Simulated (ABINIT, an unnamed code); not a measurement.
# BaTe (Fm-3m): G0W0 on several meshes in ABINIT, part 2 of 2

How does the mesh move the gap of BaTe (Fm-3m)?

ABINIT 10.8.3.22 (patched build); PBE and many-body steps on it, plane waves. Known limits of the many-body steps: not at the basis limit; exchange with frozen shells missing; no spin-orbit coupling; coarse k mesh.

So far. Step 4 (2×2×2): The gap on the mesh goes from 1.54 eV to 2.67 eV, a correction of +1.13 eV. Step 5 (Empty states on the mesh, 4×4×4 mesh, 75 bands): On this mesh the gap is 1.541 eV.

The database entry behind the starting cell differs from later determinations by our own check (about 0.2 % short), so it need not match the best structure at ambient conditions.

## (7) 4×4×4

This step: G0W0 on PBE, plane waves, norm-conserving pseudopotentials.

run.abi

```
acell 3*1.0 Angstrom
rprim 
  -0.000000000000 3.493000000000 3.493000000000
  3.493000000000 -0.000000000000 3.493000000000
  3.493000000000 3.493000000000 -0.000000000000
ntypat 2
znucl 56 52
natom 2
typat 1 2
xred 
  0.000000000000 0.000000000000 0.000000000000
  0.500000000000 0.500000000000 0.500000000000
pp_dirpath "pseudos"
pseudos "Ba.upf, Te.upf"
ecut 34
ngkpt 4 4 4
nshiftk 1
shiftk 0 0 0
kptopt 1
chksymbreak 0
istwfk *1
occopt 1
irdwfk 1
optdriver 4
nband 69
gwcalctyp 0
ecutsigx 34
symsigma 1
nkptgw 2
kptgw 
  0.0000000000 0.0000000000 0.0000000000
  0.5000000000 0.5000000000 0.0000000000
bdgw 
  11 17
  12 15
ecuteps 4.2
irdscr 1
ppmodel 1
indata_prefix "in"
outdata_prefix "out"
tmpdata_prefix "tmp"
```

Command:

```sh
abinit run.abi > log
```

Numbers of over 12 decimals in the logs are rounded to 6 here.

The log of the run:

```text
.Version 10.8.3.22 of ABINIT. v10.8.2 released Aug 2026.

 Symmetries : space group Fm -3 m (#225); Bravais cF (face-center cubic)
[... echo of the input left out ...]
== DATASET  1 ==================================================================
-   mpi_nproc: 1, omp_nthreads: -1 (-1 if OMP is not activated)

--- !DatasetInfo
iteration_state: {dtset: 1, }
dimensions: {natom: 2, nkpt: 8, mband: 69, nsppol: 1, nspinor: 1, nspden: 1, mpw: 5577, }
cutoff_energies: {ecut:  34.0, pawecutdg:  -1.0, }
electrons: {nelect:   2.60000000E+01, charge:   0.00000000E+00, occopt:   1.00000000E+00, tsmear:   1.00000000E-02, }

 SIGMA: Calculation of the GW corrections

 Based on a program developped by R.W. Godby, V. Olevano, G. Onida, and L. Reining.
 Incorporated in ABINIT by V. Olevano, G.-M. Rignanese, and M. Torrent.
.Using double precision arithmetic ; gwpc =  8

[... cell and pseudopotentials left out ...]
--------------------------------------------------------------------------------

 ==== K-mesh for the wavefunctions ====
 Number of points in the irreducible wedge :     8
[... list of points left out ...]
 Together with 48 symmetry operations and time-reversal symmetry
 yields    64 points in the full Brillouin Zone.

 ==== Q-mesh for screening function ====
 Number of points in the irreducible wedge :     8
[... list of points left out ...]
 Together with 48 symmetry operations and time-reversal symmetry
 yields    64 points in the full Brillouin Zone.

 vcoul_init : cutoff-mode = AUXILIARY_FUNCTION
 q-points for optical limit:   1
     1)      0.000010    0.000020    0.000030
 setmesh: FFT mesh size selected  =    50x   50x   50
          total number of points  =       125000

 Number of electrons calculated from density =   26.0000; Expected =   26.0000
[...]
number of omega for Sigma on real axis              0
 max omega for Sigma on real axis  [eV]           0.00
 zcut for avoiding poles [eV]                     0.10

 EPSILON^-1 parameters (SCR file):
 dimension of the eps^-1 matrix on file            259
 dimension of the eps^-1 matrix used               259
 number of plane-waves for wavefunctions          5577
 number of bands                                    69
 number of q-points in IBZ                           8
 number of frequencies                               2
 number of real frequencies                          1
 number of imag frequencies                          1

 matrix elements of self-energy operator (all in [eV])

 Perturbative Calculation

--- !SelfEnergy_ee
iteration_state: {dtset: 1, }
kpoint     : [   0.000,    0.000,    0.000, ]
spin       : 1
KS_gap     :    2.952
QP_gap     :    4.219
Delta_QP_KS:    1.268
data: !SigmaeeData |
     Band     E0 <VxcDFT>   SigX SigC(E0)      Z dSigC/dE  Sig(E)    E-E0       E
       11   3.636 -11.594 -14.591   1.788   0.794  -0.259 -12.555  -0.961   2.675
       12   3.636 -11.594 -14.591   1.788   0.794  -0.259 -12.555  -0.961   2.675
       13   3.636 -11.594 -14.591   1.788   0.794  -0.259 -12.555  -0.961   2.675
[...]
--- !SelfEnergy_ee
iteration_state: {dtset: 1, }
kpoint     : [   0.500,    0.500,    0.000, ]
spin       : 1
KS_gap     :    1.914
QP_gap     :    3.247
Delta_QP_KS:    1.333
data: !SigmaeeData |
     Band     E0 <VxcDFT>   SigX SigC(E0)      Z dSigC/dE  Sig(E)    E-E0       E
[...]
14   5.177  -7.660  -4.057  -3.160   0.814  -0.229  -7.299   0.361   5.538
       15   8.114 -10.462  -5.767  -3.530   0.809  -0.237  -9.521   0.941   9.055

== END DATASET(S) ==============================================================
================================================================================

 -outvars: echo values of variables after computation  --------
           etotal      0.0000000000E+00
            nband          69
             nkpt           8
          spgroup         225
 [... the other variables as echoed above ...]

 Calculation completed.
```

Numbers from this step:

```
G0W0 gap on the points computed              : 2.863 eV
starting gap on the mesh                     : 1.541 eV
k of the valence top                         : 0, 0, 0
k of the conduction bottom                   : 0.5, 0.5, 0
Z at the valence top                         : 0.794
Z at the conduction bottom                   : 0.814
least direct G0W0 gap on the computed points : 3.248 eV
```

Against G0W0 in ABINIT (2×2×2 mesh, 69 bands, screening to 114.3 eV, Godby-Needs plasmon pole), the gap moves by +0.197 eV.

## (8) Side by side

```csv
run,mesh,bands,screening cutoff (eV),DFT gap (eV),gap on the mesh (eV),direct (eV),ε∞ used
2×2×2,2×2×2,69,114.3,1.541,2.666,3.039,11.45
4×4×4,4×4×4,69,114.3,1.541,2.863,3.248,6.16
```

## (9) Summary of results

```yaml
2x2x2: 2.666 eV
4x4x4: 2.863 eV
known_limits: not at the basis limit; exchange with frozen shells missing; no spin-orbit coupling; coarse k mesh
```

What this shows: 4×4×4: +0.197 eV against 2×2×2. Bands and cutoff are finite, so the gap is not at the basis limit. The miss can reach some tenths of an eV and take either sign; the mesh is an error of its own. In the G0W0 runs levels were corrected at 2 k points alone, so a gap called «on the mesh» is the least over those, and an edge elsewhere would be missed. The 2×2×2 mesh is coarse for this cell, which bears on the long-range parts of exchange and screening. The norm-conserving file of at least one element keeps a d shell over frozen s and p shells of the same row. Exchange with those shells is missing from the self-energy, an error of 0.3 to 0.9 eV in cases checked, whose sign depends on which edge lies on those atoms. The many-body steps are scalar-relativistic: spin-orbit coupling is not in them.

[Paths, hosts, dates, memory and timing lines, banners, echoed tables and standing remarks are left out of the program output.]

[Logs are printed without paths, hosts, clocks, repeated set-up lines and the standing remarks that a program may print on its own settings, such as how far it seeks lower states.]

[Runs of the session that timed out or met a known fault of the program may be left out.]

[Hosts, paths, dates, database ids (printed as entryN), source tags and the programs' standing remarks are cut or masked in the printed files.]

[G0W0 gaps are taken among the corrected bands and points alone; a level outside them can change the order at an edge.]

[Where the unnamed code stands beside ABINIT at settings called matched, ABINIT's density can come from a denser mesh and the files from another edition; pairs whose starting gaps differed by over 0.03 eV were left out, so agreement reads better than it is.]
